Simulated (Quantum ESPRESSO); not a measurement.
# SiC (Moissanite 3C): phonons by level of theory, part 2 of 5

Aim: how far do the phonons of SiC (Moissanite 3C) hang on the functional and the potentials?

Quantum ESPRESSO 7.5; DFT LDA, scalar-relativistic, plane waves, PseudoDojo norm-conserving pseudopotentials.

So far. Step 2 (A probe with smearing): A gap of 1.3 eV opens on this mesh, so the crystal is taken as an insulator; the start stands at -5.0 GPa. Step 4 (Ground state): The cell stands at -0.070 GPa, close enough for phonons.

**5. Linear response at Γ**

At q = 0 one unit cell holds all displacements; symmetry groups them into irreducible representations that are solved one by one. The response to a field gives ε∞ and the Born charges, which polar modes need.

Contents of ph.in:

```
phonons
&inputph
   prefix = 'x'
   outdir = './tmp'
   fildyn = 'g.dyn'
   tr2_ph = 1.0d-18
   epsil = .true.
/
0.000000000000 0.000000000000 0.000000000000
```

On the command line:

```sh
$ OMP_NUM_THREADS=1 mpirun -n 4 ph.x -nk 4 -in ph.in > ph.out
```

Output:

```text
[banners, grids, parts of the stress and lines that vanish by symmetry left out]
[banner, memory and clock lines left out]
Program PHONON v.7.5

     ./tmp/x.save/

     IMPORTANT: XC functional enforced from input :
     Exchange-correlation= PW
                           (   1   4   0   0   0   0   0)
     Any further DFT definition will be discarded
     Please, verify this is what you really want

     G-vector sticks info

     Reading collected, re-writing distributed wavefunctions in ./tmp/

     Number and degeneracy of irreps per q-point
       N         xq(1)         xq(2)         xq(3)   N irreps
       1   0.000000000   0.000000000   0.000000000       2
        3   3

     Calculation of q =    0.0000000   0.0000000   0.0000000

     phonons

     bravais-lattice index     =            0
     lattice parameter (alat)  =       5.7800  a.u.
     unit-cell volume          =     136.5437 (a.u.)^3
     number of atoms/cell      =            2
     number of atomic types    =            2
     kinetic-energy cut-off    =      82.0000  Ry
     charge density cut-off    =     328.0000  Ry
     convergence threshold     =      1.0E-18
     beta                      =       0.7000
     number of iterations used =            4
     Exchange-correlation= PW
                           (   1   4   0   0   0   0   0)

     celldm(1)=    5.78001  celldm(2)=    0.00000  celldm(3)=    0.00000
     celldm(4)=    0.00000  celldm(5)=    0.00000  celldm(6)=    0.00000

     crystal axes: (cart. coord. in units of alat)
               a(1) = ( -0.7071  0.0000  0.7071 )
               a(2) = (  0.0000  0.7071  0.7071 )
               a(3) = ( -0.7071  0.7071  0.0000 )

     reciprocal axes: (cart. coord. in units 2 pi/alat)
               b(1) = ( -0.7071 -0.7071  0.7071 )
               b(2) = (  0.7071  0.7071  0.7071 )
               b(3) = ( -0.7071  0.7071 -0.7071 )

     Atoms inside the unit cell:

     Cartesian axes

     site n.  atom      mass           positions (alat units)
        1  Si     28.0850   tau(    1) = (    0.00000    0.00000    0.00000  )
        2  C      12.0110   tau(    2) = (   -0.35355    0.35355    0.35355  )

     Computing dynamical matrix for
                    q = (   0.0000000   0.0000000   0.0000000 )

     25 Sym.Ops. (with q -> -q+G )

     G cutoff =  277.5696  (  13731 G-vectors)     FFT grid: ( 36, 36, 36)
     number of k points=    72
                       cart. coord. in units 2pi/alat
        k(    1) = (   0.0000000   0.0000000   0.0000000), wk =   0.0011574
        k(    2) = (  -0.0589256   0.0589256  -0.0589256), wk =   0.0092593
        k(    3) = (  -0.1178511   0.1178511  -0.1178511), wk =   0.0092593
        [... further k-points left out ...]

     PseudoPot. # 1 for Si read from file:
     ./pseudo/Si.upf
     Pseudo is Norm-conserving + core correction, Zval =  4.0
     Using radial grid of 1510 points,  6 beta functions with:
                l(1) =   0
                l(2) =   0
                l(3) =   1
                l(4) =   1
                l(5) =   2
                l(6) =   2

     PseudoPot. # 2 for C  read from file:
     ./pseudo/C.upf
     Pseudo is Norm-conserving + core correction, Zval =  4.0
     Using radial grid of 1234 points,  4 beta functions with:
                l(1) =   0
                l(2) =   0
                l(3) =   1
                l(4) =   1

     Mode symmetry, T_d (-43m)  point group:

     Electric field:
     Dielectric constant
     Born effective charges as d Force / d E

     Atomic displacements:
     There are    2 irreducible representations

     Representation     1      3 modes -  To be done

     Representation     2      3 modes -  To be done

     Alpha used in Ewald sum =   2.8000

     Electric Fields Calculation

      iter #   1   av.it.:   6.8
      thresh= 1.000E-02 alpha_mix =  0.700 |ddv_scf|^2 =  7.689E-08

      iter #   2   av.it.:  11.5
      thresh= 2.773E-05 alpha_mix =  0.700 |ddv_scf|^2 =  7.600E-10

      iter #   3   av.it.:  11.8
      thresh= 2.757E-06 alpha_mix =  0.700 |ddv_scf|^2 =  4.045E-11

      iter #   4   av.it.:  11.9
      thresh= 6.360E-07 alpha_mix =  0.700 |ddv_scf|^2 =  2.775E-13

      iter #   5   av.it.:  11.2
      thresh= 5.267E-08 alpha_mix =  0.700 |ddv_scf|^2 =  3.792E-15

      iter #   6   av.it.:  11.1
      thresh= 6.158E-09 alpha_mix =  0.700 |ddv_scf|^2 =  5.980E-17

      iter #   7   av.it.:  11.7
      thresh= 7.733E-10 alpha_mix =  0.700 |ddv_scf|^2 =  1.744E-20

     End of electric fields calculation

          Dielectric constant in cartesian axis

          (       6.878982058      -0.000000000       0.000000000 )
          (       0.000000000       6.878982058       0.000000000 )
          (      -0.000000000       0.000000000       6.878982058 )

          Effective charges (d Force / dE) in cartesian axis without acoustic sum rule applied (asr)

           atom    1  Si    Mean Z*:        2.72193
      Ex  (        2.72193       -0.00000        0.00000 )
      Ey  (       -0.00000        2.72193        0.00000 )
      Ez  (        0.00000        0.00000        2.72193 )
           atom    2  C     Mean Z*:       -2.72339
      Ex  (       -2.72339       -0.00000       -0.00000 )
      Ey  (       -0.00000       -2.72339       -0.00000 )
      Ez  (        0.00000       -0.00000       -2.72339 )

          Effective charges Sum: Mean:       -0.00146
             -0.00146       -0.00000        0.00000
             -0.00000       -0.00146       -0.00000
             -0.00000       -0.00000       -0.00146

          Effective charges (d Force / dE) in cartesian axis with asr applied:
           atom    1  Si    Mean Z*:        2.72266
      E*x (        2.72266        0.00000        0.00000 )
      E*y (        0.00000        2.72266        0.00000 )
      E*z (        0.00000        0.00000        2.72266 )
           atom    2  C     Mean Z*:       -2.72266
      E*x (       -2.72266       -0.00000       -0.00000 )
      E*y (       -0.00000       -2.72266       -0.00000 )
      E*z (       -0.00000       -0.00000       -2.72266 )

     Representation #   1 modes #   1   2   3

     Self-consistent Calculation

      iter #   1   av.it.:   7.3
      thresh= 1.000E-02 alpha_mix =  0.700 |ddv_scf|^2 =  2.144E-07

      iter #   2   av.it.:  11.8
      thresh= 4.630E-05 alpha_mix =  0.700 |ddv_scf|^2 =  2.194E-09

      iter #   3   av.it.:  12.0
      thresh= 4.684E-06 alpha_mix =  0.700 |ddv_scf|^2 =  4.776E-11

      iter #   4   av.it.:  12.1
      thresh= 6.911E-07 alpha_mix =  0.700 |ddv_scf|^2 =  2.469E-13

      iter #   5   av.it.:  11.6
      thresh= 4.969E-08 alpha_mix =  0.700 |ddv_scf|^2 =  5.027E-15

      iter #   6   av.it.:  11.7
      thresh= 7.090E-09 alpha_mix =  0.700 |ddv_scf|^2 =  2.790E-17

      iter #   7   av.it.:  11.6
      thresh= 5.282E-10 alpha_mix =  0.700 |ddv_scf|^2 =  1.617E-19

     End of self-consistent calculation

     Convergence has been achieved

     Representation #   2 modes #   4   5   6

     Self-consistent Calculation

      iter #   1   av.it.:   5.9
      thresh= 1.000E-02 alpha_mix =  0.700 |ddv_scf|^2 =  6.230E-09

      iter #   2   av.it.:  11.8
      thresh= 7.893E-06 alpha_mix =  0.700 |ddv_scf|^2 =  2.874E-10

      iter #   3   av.it.:  11.7
      thresh= 1.695E-06 alpha_mix =  0.700 |ddv_scf|^2 =  1.032E-11

      iter #   4   av.it.:  11.9
      thresh= 3.212E-07 alpha_mix =  0.700 |ddv_scf|^2 =  6.698E-14

      iter #   5   av.it.:  12.0
      thresh= 2.588E-08 alpha_mix =  0.700 |ddv_scf|^2 =  1.742E-15

      iter #   6   av.it.:  12.2
      thresh= 4.174E-09 alpha_mix =  0.700 |ddv_scf|^2 =  5.139E-18

      iter #   7   av.it.:  11.8
      thresh= 2.267E-10 alpha_mix =  0.700 |ddv_scf|^2 =  1.598E-19

     End of self-consistent calculation

     Convergence has been achieved

     Number of q in the star =    1
     List of q in the star:
          1   0.000000000   0.000000000   0.000000000

          Dielectric constant in cartesian axis

          (       6.878982058      -0.000000000       0.000000000 )
          (       0.000000000       6.878982058       0.000000000 )
          (      -0.000000000       0.000000000       6.878982058 )

          Effective charges (d Force / dE) in cartesian axis without acoustic sum rule applied (asr)

           atom    1  Si    Mean Z*:        2.72193
      Ex  (        2.72193       -0.00000        0.00000 )
      Ey  (       -0.00000        2.72193        0.00000 )
      Ez  (        0.00000        0.00000        2.72193 )
           atom    2  C     Mean Z*:       -2.72339
      Ex  (       -2.72339       -0.00000       -0.00000 )
      Ey  (       -0.00000       -2.72339       -0.00000 )
      Ez  (        0.00000       -0.00000       -2.72339 )

          Effective charges Sum: Mean:       -0.00146
             -0.00146       -0.00000        0.00000
             -0.00000       -0.00146       -0.00000
             -0.00000       -0.00000       -0.00146

          Effective charges (d Force / dE) in cartesian axis with asr applied:
           atom    1  Si    Mean Z*:        2.72266
      E*x (        2.72266        0.00000        0.00000 )
      E*y (        0.00000        2.72266        0.00000 )
      E*z (        0.00000        0.00000        2.72266 )
           atom    2  C     Mean Z*:       -2.72266
      E*x (       -2.72266       -0.00000       -0.00000 )
      E*y (       -0.00000       -2.72266       -0.00000 )
      E*z (       -0.00000       -0.00000       -2.72266 )

     Diagonalizing the dynamical matrix

     q = (    0.000000000   0.000000000   0.000000000 )

 **************************************************************************
     freq (    1) =       0.019105 [THz] =       0.637264 [cm-1]
     freq (    2) =       0.019105 [THz] =       0.637264 [cm-1]
     freq (    3) =       0.019105 [THz] =       0.637264 [cm-1]
     freq (    4) =      23.926771 [THz] =     798.111157 [cm-1]
     freq (    5) =      23.926771 [THz] =     798.111157 [cm-1]
     freq (    6) =      23.926771 [THz] =     798.111157 [cm-1]
 **************************************************************************

     Mode symmetry, T_d (-43m)  point group:

     freq (   1-   3) =          0.6  [cm-1]   --> T_2  G_15 P_4   I+R
     freq (   4-   6) =        798.1  [cm-1]   --> T_2  G_15 P_4   I+R
```

The job ended after 35 s (4 MPI ranks of AMD EPYC 7B13 (Zen 3), shared host).

This step gave:

```yaml
miss_of_the_charge_sum_rule: 0.001460 e
largest_acoustic_frequency_at_the_zone_centre_before_the_sum_rule: 0.64 cm⁻¹
highest_optical_zone_centre_mode_no_lo_to_term: 798.1 cm⁻¹
lowest_optical_zone_centre_mode: 798.1 cm⁻¹
mean_high_frequency_dielectric_constant: 6.879
largest_born_charge_in_size_third_of_the_trace: 2.723 e
```

Born charge (rows field, columns displacement), before the sum rule (e), principal values of the symmetric part by kind of site:

```
atom  atoms with these values    low  middle   high   mean
 Si1                        1   2.72    2.72   2.72   2.72
  C2                        1  -2.72   -2.72  -2.72  -2.72
```

In full for C2:

```
-2.72  0.00  0.00
 0.00 -2.72  0.00
 0.00  0.00 -2.72
```

High-frequency dielectric tensor:

```
6.88 0.00 0.00
0.00 6.88 0.00
0.00 0.00 6.88
```

The acoustic modes at Γ come out as far as 0.6 cm⁻¹ from zero, where they should vanish, a small numerical error; the Born charges miss their sum rule by 0.0015 e, which is good.

**6. Zone-centre analysis**

A rigid shift of the crystal must cost nothing, but grids and finite bases break this; the acoustic sum rule is imposed before the matrix is diagonalised again. With Born charges the intensities follow, and the static dielectric tensor.

Contents of dynmat.in:

```
&input
   fildyn = 'g.dyn'
   asr = 'simple'
   fileig = 'dynmat.eig'
   lperm = .true.
/
```

On the command line:

```sh
$ dynmat.x -in dynmat.in > dynmat.out
```

Output:

```text
[banner, memory and clock lines left out]
Program DYNMAT v.7.5

     Reading Dynamical Matrix from file g.dyn
     ...Force constants read
     ...epsilon and Z* read
     A direction for q was not specified:TO-LO splitting will be absent

     Polarizability (A^3 units)
     multiply by 0.337877 for Clausius-Mossotti correction
         9.466018    0.000000   -0.000000
        -0.000000    9.466018    0.000000
         0.000000    0.000000    9.466018

     IR activities are in (D/A)^2/amu units

# mode   [cm-1]    [THz]      IR
    1     -0.00   -0.0000    0.0000
    2     -0.00   -0.0000    0.0000
    3      0.00    0.0000    0.0000
    4    798.11   23.9267   20.3284
    5    798.11   23.9267   20.3284
    6    798.11   23.9267   20.3284

Electronic dielectric permittivity tensor (relative, adimensional)
         6.878982    0.000000   -0.000000
        -0.000000    6.878982    0.000000
         0.000000    0.000000    6.878982

 ... with zone-center polar mode contributions
        10.242986    0.000000    0.000000
         0.000000   10.242986    0.000000
         0.000000    0.000000   10.242986
```

It took 0.6 s on 1 thread.

This step gave:

```
mean static dielectric constant : 10.24
```

Unit eigenvectors of the mass-weighted matrix after the sum rule; no LO-TO term. Modes at Γ, with each element's share of the kinetic energy:

```
mode  frequency (cm⁻¹)  symmetry  Si %  C %
   1               0.0  acoustic    70   30
   2               0.0  acoustic    70   30
   3               0.0  acoustic    70   30
   4             798.1        T2    30   70
   5             798.1        T2    30   70
   6             798.1        T2    30   70
```

Displacements in mode 5 (798.1 cm⁻¹), the largest set to 1:
```
Si1  0.00  0.00 -0.43
C2   0.00  0.00  1.00
```

Degenerate modes summed, no LO-TO term. Infrared lines, with heights relative to the strongest:

```
position (cm⁻¹)  lines merged  label  IR intensity, relative
            798             3     T2                     100
```

Static dielectric tensor (ions relaxed, fixed cell):

```
10.24  0.00  0.00
 0.00 10.24  0.00
 0.00  0.00 10.24
```

The rule moves no optical mode by more than 0.1 cm⁻¹.

**7. Modes along a direction of q (1 0 0)**

A longitudinal polar mode sets up a macroscopic field that stiffens it; the term hangs on the direction from which q goes to zero.

Contents of dynmat.in:

```
&input
   fildyn = 'g.dyn'
   asr = 'simple'
   fileig = 'dynmat.eig'
   q(1) = 1.0
   q(2) = 0.0
   q(3) = 0.0
/
```

On the command line:

```sh
$ dynmat.x -in dynmat.in > dynmat.out
```

Output:

```text
[banner, memory and clock lines left out]
Program DYNMAT v.7.5

     Reading Dynamical Matrix from file g.dyn
     ...Force constants read
     ...epsilon and Z* read

     Polarizability (A^3 units)
     multiply by 0.337877 for Clausius-Mossotti correction
         9.466018    0.000000   -0.000000
        -0.000000    9.466018    0.000000
         0.000000    0.000000    9.466018

     IR activities are in (D/A)^2/amu units

# mode   [cm-1]    [THz]      IR
    1     -0.00   -0.0000    0.0000
    2     -0.00   -0.0000    0.0000
    3      0.00    0.0000    0.0000
    4    798.11   23.9267   20.3284
    5    798.11   23.9267   20.3284
    6    973.90   29.1968   20.3284
```

Wall time 0.6 s (1 thread).

Numbers from this step:

```
highest mode moved by the LO-TO term : 973.9 cm⁻¹
```

Zone-centre frequencies as printed; negative means imaginary. Modes:

```
mode  frequency (cm⁻¹)
   1                 0
   2                 0
   3                 0
   4             798.1
   5             798.1
   6             973.9
```

The field moves one mode, from 798 to 974 cm⁻¹; the others stay.

**8. Relaxing the cell and atoms, PBE, PseudoDojo NC**

Each level has its own equilibrium cell, and frequencies belong to that cell.

The potential files change with the level, under the same file names as before.

This step: DFT PBE, scalar-relativistic, plane waves, PseudoDojo norm-conserving pseudopotentials (Quantum ESPRESSO 7.5).

Contents of relax.in:

```
&control
   calculation = 'vc-relax'
   prefix = 'x'
   outdir = './tmp'
   pseudo_dir = './pseudo'
   tprnfor = .true.
   tstress = .true.
   forc_conv_thr = 2.0d-05
   etot_conv_thr = 1.0d-07
   nstep = 40
/
&system
   ibrav = 0
   nat = 2
   ntyp = 2
   ecutwfc = 98
   occupations = 'fixed'
   nbnd = 6
/
&electrons
   conv_thr = 1.0d-11
   mixing_beta = 0.7
   electron_maxstep = 100
/
&ions
/
&cell
   press_conv_thr = 0.2
/
ATOMIC_SPECIES
 Si     28.0850  Si.upf
 C      12.0110  C.upf
CELL_PARAMETERS angstrom
    -2.162793328    0.000000000    2.162793328
     0.000000000    2.162793328    2.162793328
    -2.162793328    2.162793328    0.000000000
ATOMIC_POSITIONS crystal
 Si     0.000000000   0.000000000   0.000000000
 C      0.250000000   0.250000000   0.250000000
K_POINTS automatic
 10 10 10 0 0 0
```

On the command line:

```sh
$ OMP_NUM_THREADS=1 mpirun -n 4 pw.x -nk 4 -in relax.in > relax.out
```

Output:

```text
[banners, grids, parts of the stress and lines that vanish by symmetry left out]
[banner, memory and clock lines left out]
Program PWSCF v.7.5

[...]
kinetic-energy cutoff     =      98.0000  Ry
     charge density cutoff     =     392.0000  Ry
     scf convergence threshold =      1.0E-11
[...]
energy convergence thresh.=      1.0E-07
     force convergence thresh. =      2.0E-05
     press convergence thresh. =      2.0E-01
     Exchange-correlation= PBE
                           (   1   4   3   4   0   0   0)
[...]
24 Sym. Ops. (no inversion) found
[...]
number of k points=    47
[...]
End of self-consistent calculation
[...]
highest occupied, lowest unoccupied level (ev):     9.7785   11.1207
!    total energy              =     -20.53888801 Ry
[...]
convergence has been achieved in  15 iterations
[...]
press convergence thresh. =      2.0E-01
     Exchange-correlation= PBE
                           (   1   4   3   4   0   0   0)
[...]
24 Sym. Ops. (no inversion) found
[...]
number of k points=    47
[...]
c_bands:  1 eigenvalues not converged
     c_bands:  1 eigenvalues not converged
     c_bands:  1 eigenvalues not converged
     c_bands:  1 eigenvalues not converged
[...]
End of self-consistent calculation
[...]
highest occupied, lowest unoccupied level (ev):     9.3063   10.6823
!    total energy              =     -20.54035317 Ry
[...]
convergence has been achieved in  14 iterations
[...]
atom    1 type  1   force =    -0.00000000   -0.00000000    0.00000000
     atom    2 type  2   force =     0.00000000    0.00000000   -0.00000000
     Total force =     0.000000     Total SCF correction =     0.000000
[...]
total   stress  (Ry/bohr**3)                   (kbar)     P=       -0.00
[...]
XML data file, charge density, pseudopotentials, collected wavefunctions
```

Wall time 16 s (4 MPI ranks); 63 s of CPU time.

Relaxation path:

```
step  energy less that of the first step (eV)  largest force (eV/Å)  pressure (GPa)  volume (Å³)
   1                                   0.0000                0.0000            8.53        20.23
   2                                  -0.0195                0.0000           -1.20        21.13
   3                                  -0.0199                0.0000           -0.06        21.01
   4                                  -0.0199                0.0000            0.00        21.01
   5                                  -0.0199                0.0000            0.00        21.01
```

```
conventional cell, symmetrised  before  after  change
                         a (Å)   4.326  4.380  +1.3 %
                         b (Å)   4.326  4.380  +1.3 %
                         c (Å)   4.326  4.380  +1.3 %
              volume (Å³/atom)   10.12  10.50  +3.8 %
```

The relaxed structure:

```
CELL_PARAMETERS angstrom
-2.18996 0.00000 2.18996
0.00000 2.18996 2.18996
-2.18996 2.18996 0.00000
ATOMIC_POSITIONS crystal
Si 0.00000 0.00000 0.00000
C 0.25000 0.25000 0.25000
```

Numbers from this step:

| Item | Value |
| --- | --- |
| volume per atom | 10.50 Å³ |
| pressure | 0 GPa |
| gap on the k-mesh | 1.376 eV |

The volume changes by +3.8 % from the cell with which this run began.

(Part 2 of 5 ends here.)

[Host names and launcher messages were left out of these logs when they were recorded.]

[Logs are printed without paths, hosts, clocks, repeated set-up lines and the standing remarks that a program may print on its own settings, such as how far it seeks lower states.]

[Hosts, paths, dates, database ids (printed as entryN), source tags and the programs' standing remarks are cut or masked in the printed files.]
